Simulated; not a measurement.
# Decaying states in the gap of ZnCdSe2, part 3 of 3

Wanted: the complex bands of ZnCdSe2 across its gap.

PBE DFT, plane waves, PAW files (the session's first sound run).

So far, gap on the k-mesh (eV): step 2 (the bulk crystal and its band edges, PBE) 0.624; step 3 (complex bands, plane (001), k-mesh 7×7×7, PBE) 0.625; step 7 (PBE spin-orbit) 0.502.

## Step 8: Complex bands at another level

This step: PBE DFT, plane waves, PAW files, spin-orbit coupling; complex bands by layer matching along the plane's normal.

The complex bands at that level, over its own gap, at (0, 0) and (0.5, 0).

input.yaml

```yaml
crystal:
  lattice:
    - [4.2249535874, 0.0, 0.0]
    - [2.1124767937, 3.6589171365, 0.0]
    - [0.0, 2.439278091, 6.9168359716]
  atoms:
    - { symbol: Zn, position: [0.499804, 0.000392, 0.499412] }
    - { symbol: Cd, position: [0.000828, 0.998344, 0.002484] }
    - { symbol: Se, position: [0.130346, 0.739308, 0.391038] }
    - { symbol: Se, position: [0.619022, 0.761956, 0.857066] }
kpoints:
  mp_grid: { grid: [7, 7, 7] }
scf:
  occupations: { method: fixed }
hamiltonian:
  xc: pbe
  pseudopotentials: { kind: paw_fr }
output:
  eigenvalues: true
  transmission:
    leads: [[0, 0]]
    kpoints: [[0.0, 0.0], [0.5, 0.0]]
    e_range: [-1.0, 1.5]
    de: 0.05
magnetization:
  noncollinear: true
  spin_orbit: true
```

The run is started by

```bash
dft run input.yaml --threads 2 --pin off --max-ram 4096MiB --backend cpu --events-out ev --progress --plain --runs-dir out
```

Numbers of over 12 decimals in the logs are rounded to 6 here.

Log:

```text
[...]
Crystal: 4 atoms, lattice volume = 106.926 Å³
Basis set: ecut = 420 eV, 2105 PW (Γ)
Bands: 78, of which v1, the nominal top of the filled ones, is band 64 counted from 1 (63 counted from 0)
Symmetry: 6 space group operations + 6 with time reversal
[...]
k-points: 44 of 343 (time reversal used)
Projection manifold: j_resolved (fully-relativistic pseudo-atomic orbitals)
[...]
SCF iter   1: F=—  HF=-22518.424461 eV  |F-HF|=—  |Δ(HF+E_count)|=         —  Δρ=5.49e-2  dr2=3.15e0  dr2_m=0.00e0 (ungated)  ethr=3.10e-3  |M|=0.00e0 ∫|m|=0.00e0 μB  |m|>n=0.0e0 m-floor=0.0e0 τ_xc=0.0e0  β_m=0.30  ⟨swp⟩=6.2  Hψ=13423  notcnv=0  defer=423
[...]
SCF iter  10: F=-22517.317911 eV  HF=-22517.317911 eV  |F-HF|=1.14e-8  |Δ(HF+E_count)|=   3.27e-7  Δρ=5.82e-6  dr2=4.62e-8  dr2_m=0.00e0 (ungated)  ethr=1.56e-10  |M|=0.00e0 ∫|m|=0.00e0 μB  |m|>n=0.0e0 m-floor=0.0e0 τ_xc=0.0e0  ⟨swp⟩=11.6  Hψ=16819  notcnv=0
SCF 1 converged in 10 iterations: F = -22517.317911 eV  dr2 = 4.62e-8
[...]
transmission: 9 of 18 steps passed
transmission: 18 of 18 steps passed
SCF converged after 10 iterations
Magnetization: |M| = 0.0000 μB,  M = (+0.0000, +0.0000, +0.0000) μB
Absolute magnetization: 0.0000 μB (∫|m|)
  site 0: m = (+0.0000, +0.0000, +0.0000) μB, |m| = 0.0000 μB  (R = 1.02 Å)
  site 1: m = (+0.0000, +0.0000, +0.0000) μB, |m| = 0.0000 μB  (R = 1.09 Å)
  site 2: m = (+0.0000, +0.0000, +0.0000) μB, |m| = 0.0000 μB  (R = 1.05 Å)
  site 3: m = (+0.0000, +0.0000, +0.0000) μB, |m| = 0.0000 μB  (R = 1.02 Å)
Free energy (F): -22517.317911 eV
[...]
Internal energy: -22517.317911 eV  (E = F + TS)
E sigma→0 (E₀):  -22517.317911 eV
Fermi energy:    6.666882 eV
[...]
--- Band table (eV; the first three rows and the last of 44) ---
  k-point 0: bands = [... 60 lower, 6.5885, 6.5885, 6.6669, 6.6669, 7.1693, 7.1693, 8.9257, 8.9257, ... 10 higher]
  k-point 1: bands = [... 60 lower, 6.4035, 6.4035, 6.6240, 6.6313, 7.6632, 7.6632, 8.9567, 8.9567, ... 10 higher]
  k-point 2: bands = [... 60 lower, 6.2855, 6.2855, 6.5233, 6.5347, 8.2152, 8.2152, 9.0597, 9.0597, ... 10 higher]
  k-point 43: bands = [... 60 lower, 5.0617, 5.0878, 5.2106, 5.2187, 10.1101, 10.1465, 10.4286, 10.4593, ... 10 higher]
--- Transmission ---
  basis      : 139 plane waves across, 9 finite elements along
  points     : 2, as listed
[...]
crystal 0  : Se2Zn1Cd1, at the sites [0, 0], period 6.9168 Å: whole cells are its period
[...]
channels       : 0.000000e0 of both spins
[...]
slowest decay  : 0.0516 /Å at (0.0000, 0.0000)
```

The job ended after 2.6 min (2 threads of AMD EPYC 7R43, shared host; peak memory 1.3 GiB; 4.5 min of CPU time).

Numbers from this step:

| Quantity | Value |
| --- | --- |
| free energy | -22517.3179 eV |
| Fermi energy | 6.667 eV |
| gap on the k-mesh | 0.5024 eV |
| level to which the leads are filled | 0.2512 eV from the Fermi level |
| decay constant at the filling level, zone centre | 0.05165 Å⁻¹ |
| decay constant at the filling level, slowest listed point | 0.0516 Å⁻¹ |

Spin spinor, k parallel (0, 0); values up to 1.5 1/Å, a degenerate pair printed once or twice; energies at which all values exceed this have no row. Im kz of the slowest decaying states against energy, zero at the highest filled level on the SCF mesh:

| energy (eV) | decay 1 (Å⁻¹) | decay 2 (Å⁻¹) | decay 3 (Å⁻¹) | decay 4 (Å⁻¹) |
| --- | --- | --- | --- | --- |
| -1.000 | 0.271 | 1.38 | 1.40 | 1.41 |
| -0.800 | 0.139 | 1.29 | 1.32 | 1.39 |
| -0.600 | 0.127 | 0.130 | 1.23 | 1.27 |
| -0.400 | 0.0256 | 0.148 | 1.20 | 1.23 |
| -0.200 | 0.170 | 1.17 | 1.19 | 1.31 |
| 0.000 | 0.0388 | 0.299 | 1.15 | 1.15 |
| 0.200 | 0.0525 | 0.264 | 0.373 | 1.11 |
| 0.400 | 0.039 | 0.350 | 0.424 | 1.06 |
| 0.600 | 0.406 | 0.460 | 1.01 | 1.13 |
| 0.800 | 0.445 | 0.487 | 0.952 | 1.13 |
| 1.000 | 0.474 | 0.508 | 0.887 | 1.14 |
| 1.200 | 0.497 | 0.524 | 0.817 | 1.15 |
| 1.400 | 0.513 | 0.536 | 0.740 | 1.13 |

Spin spinor, k parallel (0, 0). Table of Re kz of states that move upwards by energy, zero at the highest filled level on the SCF mesh:

| energy (eV) | channel 1 (Å⁻¹) | channel 2 (Å⁻¹) | channel 3 (Å⁻¹) | channel 4 (Å⁻¹) |
| --- | --- | --- | --- | --- |
| -1.00 | -0.160 | -0.160 | 0.256 | 0.256 |
| -0.90 | -0.140 | -0.140 | - | - |
| -0.80 | -0.123 | -0.123 | 0.202 | 0.219 |
| -0.70 | -0.104 | -0.104 | 0.363 | 0.379 |
| -0.60 | -0.0835 | -0.0835 | - | - |
| -0.50 | -0.448 | -0.448 | -0.0575 | -0.0575 |
| -0.40 | -0.280 | -0.280 | - | - |
| -0.30 | -0.169 | -0.169 | - | - |
| -0.20 | -0.340 | -0.327 | -0.0776 | -0.0776 |
| -0.10 | -0.221 | -0.208 | -0.0244 | -0.0244 |
| 0.00 | -0.00965 | 0.00293 | - | - |
| 0.10 | - | - | - | - |
| 0.20 | - | - | - | - |
| 0.30 | - | - | - | - |
| 0.40 | - | - | - | - |
| 0.50 | - | - | - | - |
| 0.60 | 0.0450 | 0.0450 | - | - |
| 0.70 | 0.0687 | 0.0687 | - | - |
| 0.80 | 0.0898 | 0.0898 | - | - |
| 0.90 | 0.110 | 0.110 | - | - |
| 1.00 | 0.131 | 0.131 | - | - |
| 1.10 | 0.151 | 0.151 | - | - |
| 1.20 | 0.172 | 0.172 | - | - |
| 1.30 | 0.195 | 0.195 | - | - |
| 1.40 | 0.219 | 0.219 | - | - |
| 1.50 | 0.245 | 0.245 | - | - |

Spin spinor, k parallel (0.5, 0); values up to 1.5 1/Å, a degenerate pair printed once or twice; energies at which all values exceed this have no row. Im kz of the slowest decaying states against energy, zero at the highest filled level on the SCF mesh:

| energy (eV) | decay 1 (Å⁻¹) | decay 2 (Å⁻¹) | decay 3 (Å⁻¹) | decay 4 (Å⁻¹) |
| --- | --- | --- | --- | --- |
| -1.00 | 0.0296 | 0.299 | 1.21 | 1.41 |
| -0.90 | 0.106 | 0.306 | 1.19 | 1.42 |
| -0.75 | 0.0401 | 0.182 | 0.315 | 1.15 |
| -0.60 | 0.122 | 0.246 | 0.322 | 1.12 |
| -0.50 | 0.144 | 0.281 | 0.326 | 1.10 |
| -0.40 | 0.160 | 0.310 | 0.329 | 1.08 |
| -0.25 | 0.178 | 0.333 | 0.345 | 1.05 |
| -0.10 | 0.191 | 0.335 | 0.374 | 1.03 |
| 0.00 | 0.197 | 0.336 | 0.390 | 1.01 |
| 0.10 | 0.202 | 0.336 | 0.405 | 0.991 |
| 0.25 | 0.208 | 0.336 | 0.424 | 0.964 |
| 0.40 | 0.211 | 0.334 | 0.440 | 0.937 |
| 0.50 | 0.212 | 0.333 | 0.449 | 0.919 |
| 0.60 | 0.212 | 0.331 | 0.458 | 0.901 |
| 0.75 | 0.210 | 0.327 | 0.469 | 0.874 |
| 0.90 | 0.207 | 0.323 | 0.478 | 0.846 |
| 1.00 | 0.204 | 0.319 | 0.483 | 0.828 |
| 1.10 | 0.199 | 0.315 | 0.488 | 0.809 |
| 1.25 | 0.191 | 0.308 | 0.493 | 0.780 |
| 1.40 | 0.180 | 0.300 | 0.498 | 0.751 |
| 1.50 | 0.172 | 0.294 | 0.500 | 0.731 |

At the listed wavevectors the last open channel is at +0.00 eV and the next at +0.55 eV on the grid. At +0.25 eV, the grid energy nearest the filling level (the middle of the gap on the SCF mesh), the slowest state at the listed wavevectors decays with κ = 0.0516 Å⁻¹, its amplitude falling by e over 19 Å; the first such run, plane (001), gave 0.0574 Å⁻¹.

## Step 9: The same cell, other settings: output.transmission.temperature = 600.0

This step: PBE DFT, plane waves, PAW files; complex bands by layer matching along the plane's normal; changed: output.transmission.temperature = 600.0.

This run repeats an earlier one, its twin (the complex run, plane (001)), with one setting changed (output.transmission.temperature; files written aside). It is meant to test how the leads' temperature enters. Where the input is shown as a difference, that is against the step before, not the twin.

Edit input.yaml of step 8 so:

```diff
@@ -16,3 +16,2 @@
   xc: pbe
-  pseudopotentials: { kind: paw_fr }
 output:
@@ -22,6 +21,4 @@
     kpoints: [[0.0, 0.0], [0.5, 0.0]]
-    e_range: [-1.0, 1.5]
+    e_range: [-1.0, 1.62]
     de: 0.05
-magnetization:
-  noncollinear: true
-  spin_orbit: true
+    temperature: 600.0
```

Log:

```text
[...]
Crystal: 4 atoms, lattice volume = 106.926 Å³
Basis set: ecut = 420 eV, 2105 PW (Γ)
Bands: 39, of which v1, the nominal top of the filled ones, is band 32 counted from 1 (31 counted from 0)
Symmetry: 6 space group operations
[...]
k-points: 44 of 343 (time reversal used)
[...]
SCF iter   1: F=—  HF=-22514.231506 eV  |F-HF|=—  |Δ(HF+E_count)|=         —  Δρ=9.17e-4  dr2=1.75e-3  ethr=1.77e-3  ⟨swp⟩=5.0  Hψ=5435  notcnv=0  defer=219
[...]
SCF iter   8: F=-22514.232438 eV  HF=-22514.232438 eV  |F-HF|=3.58e-9  |Δ(HF+E_count)|=   1.48e-7  Δρ=2.73e-6  dr2=9.92e-9  ethr=1.56e-10  ⟨swp⟩=8.3  Hψ=6093  notcnv=0
SCF 1 converged in 8 iterations: F = -22514.232438 eV  dr2 = 9.92e-9
[...]
transmission: 9 of 18 steps passed
transmission: 18 of 18 steps passed
Second SCF, for the conductance: iteration 1, dr2 4.258e-8 eV
Second SCF, for the conductance: iteration 2, dr2 1.646e-8 eV
transmission: 9 of 18 steps passed
transmission: 18 of 18 steps passed
SCF converged after 8 iterations
Free energy (F): -22514.232438 eV
[...]
Internal energy: -22514.232438 eV  (E = F + TS)
E sigma→0 (E₀):  -22514.232438 eV
Fermi energy:    6.542848 eV
[...]
--- Band table (eV; the first three rows and the last of 44) ---
  k-point 0: bands = [... 28 lower, 5.6863, 6.4245, 6.5428, 6.5428, 7.1676, 8.9254, 12.2742, 12.2742, ... 3 higher]
  k-point 1: bands = [... 28 lower, 5.7131, 5.8539, 6.5042, 6.5042, 7.6564, 8.9565, 12.1762, 12.3311, ... 3 higher]
  k-point 2: bands = [... 28 lower, 5.7842, 5.7842, 6.4069, 6.4069, 8.2116, 9.0599, 11.9765, 12.4600, ... 3 higher]
  k-point 43: bands = [... 28 lower, 4.0345, 4.3899, 5.0696, 5.2128, 10.1309, 10.4466, 11.6679, 12.1837, ... 3 higher]
--- Transmission ---
  basis      : 139 plane waves across, 9 finite elements along
  points     : 2, as listed
  filling    : by a second SCF (2 iterations) under fermi_dirac of width 0.051704 eV on a mesh of 7 x 7 x 28, whose Fermi level is 6.918820 eV
[...]
crystal 0  : Se2Zn1Cd1, at the sites [0, 0], period 6.9168 Å: whole cells are its period
[...]
channels       : 0.000000e0 a spin
    conductance    : 2.3894e12 S/m² at 600 K; may be off by some 0.0 % by where its bands' edges are placed
    slowest decay  : 0.0534 /Å at (0.0000, 0.0000)
```

Elapsed: 95 s, on 2 threads; peak memory 0.77 GiB; 3 min of CPU time.

Numbers from this step:

```yaml
free_energy: -22514.2324 eV
fermi_energy: 6.543 eV
gap_on_the_k_mesh: 0.6247 eV
level_to_which_the_leads_are_filled: 0 eV from the Fermi level
decay_constant_at_the_filling_level_zone_centre: 0.05342 Å⁻¹
decay_constant_at_the_filling_level_slowest_listed_point: 0.0534 Å⁻¹
```

K parallel (0, 0); values up to 1.5 1/Å, a degenerate pair printed once or twice; energies at which all values exceed this have no row. Table of Im kz of the slowest decaying states by energy, zero at the Fermi level of the second SCF:

| energy (eV) | decay 1 (Å⁻¹) | decay 2 (Å⁻¹) | decay 3 (Å⁻¹) | decay 4 (Å⁻¹) |
| --- | --- | --- | --- | --- |
| -1.38 | 0.282 | 1.46 | 1.47 | - |
| -1.23 | 1.36 | 1.38 | 1.44 | - |
| -1.13 | 1.32 | 1.33 | 1.42 | - |
| -0.98 | 0.121 | 1.27 | 1.30 | 1.40 |
| -0.88 | 0.155 | 1.24 | 1.28 | 1.38 |
| -0.73 | 0.132 | 1.21 | 1.25 | 1.36 |
| -0.58 | 1.19 | 1.22 | 1.34 | - |
| -0.48 | 0.0176 | 1.17 | 1.20 | 1.33 |
| -0.33 | 0.0478 | 0.141 | 1.16 | 1.17 |
| -0.23 | 0.0551 | 0.235 | 1.15 | 1.15 |
| -0.08 | 0.0573 | 0.315 | 1.11 | 1.14 |
| 0.02 | 0.0534 | 0.353 | 1.09 | 1.13 |
| 0.07 | 0.0495 | 0.369 | 1.08 | 1.13 |
| 0.17 | 0.0353 | 0.397 | 1.05 | 1.13 |
| 0.32 | 0.430 | 1.01 | 1.13 | 1.23 |
| 0.42 | 0.448 | 0.986 | 1.13 | 1.22 |
| 0.57 | 0.471 | 0.941 | 1.14 | 1.20 |
| 0.72 | 0.490 | 0.892 | 1.14 | 1.19 |
| 0.82 | 0.500 | 0.858 | 1.15 | 1.17 |
| 0.97 | 0.513 | 0.804 | 1.16 | 1.16 |
| 1.07 | 0.521 | 0.766 | 1.15 | 1.17 |
| 1.22 | 0.530 | 0.706 | 1.13 | 1.18 |

K parallel (0, 0). Re kz of states that move upwards against energy, zero at the Fermi level of the second SCF:

| energy (eV) | channel 1 (Å⁻¹) | channel 2 (Å⁻¹) | channel 3 (Å⁻¹) |
| --- | --- | --- | --- |
| -1.38 | -0.178 | - | - |
| -1.28 | -0.163 | - | - |
| -1.18 | -0.147 | 0.192 | 0.192 |
| -1.13 | -0.139 | 0.273 | 0.273 |
| -1.03 | -0.123 | - | - |
| -0.93 | -0.107 | - | - |
| -0.83 | -0.0900 | - | - |
| -0.73 | -0.0719 | - | - |
| -0.68 | -0.0621 | - | - |
| -0.58 | -0.337 | -0.337 | -0.0394 |
| -0.48 | -0.217 | -0.217 | - |
| -0.38 | - | - | - |
| -0.28 | - | - | - |
| -0.23 | - | - | - |
| -0.13 | - | - | - |
| -0.03 | - | - | - |
| 0.02 | - | - | - |
| 0.07 | - | - | - |
| 0.12 | - | - | - |
| 0.22 | - | - | - |
| 0.32 | 0.0397 | - | - |
| 0.42 | 0.0648 | - | - |
| 0.52 | 0.0863 | - | - |
| 0.57 | 0.0966 | - | - |
| 0.67 | 0.117 | - | - |
| 0.77 | 0.137 | - | - |
| 0.87 | 0.158 | - | - |
| 0.97 | 0.179 | - | - |
| 1.02 | 0.191 | - | - |
| 1.12 | 0.214 | - | - |
| 1.22 | 0.240 | - | - |

K parallel (0.5, 0); values up to 1.5 1/Å, a degenerate pair printed once or twice; energies at which all values exceed this have no row. Im kz of the slowest decaying states against energy, zero at the Fermi level of the second SCF:

| energy (eV) | decay 1 (Å⁻¹) | decay 2 (Å⁻¹) | decay 3 (Å⁻¹) | decay 4 (Å⁻¹) |
| --- | --- | --- | --- | --- |
| -1.176 | 0.00687 | 0.305 | 1.19 | 1.42 |
| -0.976 | 0.112 | 0.17 | 0.316 | 1.15 |
| -0.776 | 0.150 | 0.266 | 0.325 | 1.11 |
| -0.576 | 0.175 | 0.325 | 0.331 | 1.07 |
| -0.376 | 0.192 | 0.334 | 0.367 | 1.03 |
| -0.176 | 0.203 | 0.336 | 0.400 | 0.994 |
| 0.024 | 0.210 | 0.335 | 0.426 | 0.958 |
| 0.224 | 0.212 | 0.333 | 0.446 | 0.923 |
| 0.424 | 0.212 | 0.329 | 0.463 | 0.887 |
| 0.624 | 0.208 | 0.323 | 0.476 | 0.850 |
| 0.824 | 0.201 | 0.316 | 0.486 | 0.813 |
| 1.024 | 0.190 | 0.306 | 0.494 | 0.775 |
| 1.224 | 0.174 | 0.295 | 0.500 | 0.735 |

The filling level or the zero moved, so the decay constant is read at +0.02 eV here and at +0.30 eV in the twin, and the two can't be compared directly.

## Step 10: Summary of results

```
band gap                                         : 0.624 eV
least decay constant at mid-gap, normal to (001) : 0.0574 Å⁻¹
least decay constant at mid-gap, normal to (101) : 0.0513 Å⁻¹
least decay constant on a mesh, normal to (001)  : 0.0572 Å⁻¹
least decay constant on a mesh, normal to (101)  : 0.0513 Å⁻¹
least decay constant, with spin-orbit coupling   : 0.0516 Å⁻¹
```

With PBE, the slowest decay at the wavevectors tried is κ = 0.0513 Å⁻¹, normal to (101). Through such a film the transmission near mid-gap falls as exp(−2κd), a factor of ten every 22 Å. The directions tried decay at nearly the same rate. A free electron under a barrier of half the gap would need a mass of 0.032 mₑ to decay at this rate. With spin-orbit coupling the gap goes from 0.624 to 0.502 eV and the decay constant, over the first 2 listed wavevectors, from 0.0574 to 0.0516 Å⁻¹. A semilocal functional narrows gaps, so real decay constants are likely larger.

[Logs are printed without paths, hosts, clocks, repeated set-up lines and the standing remarks that a program may print on its own settings, such as how far it seeks lower states.]

[Hosts, paths, dates, database ids (printed as entryN), source tags and the programs' standing remarks are cut or masked in the printed files.]
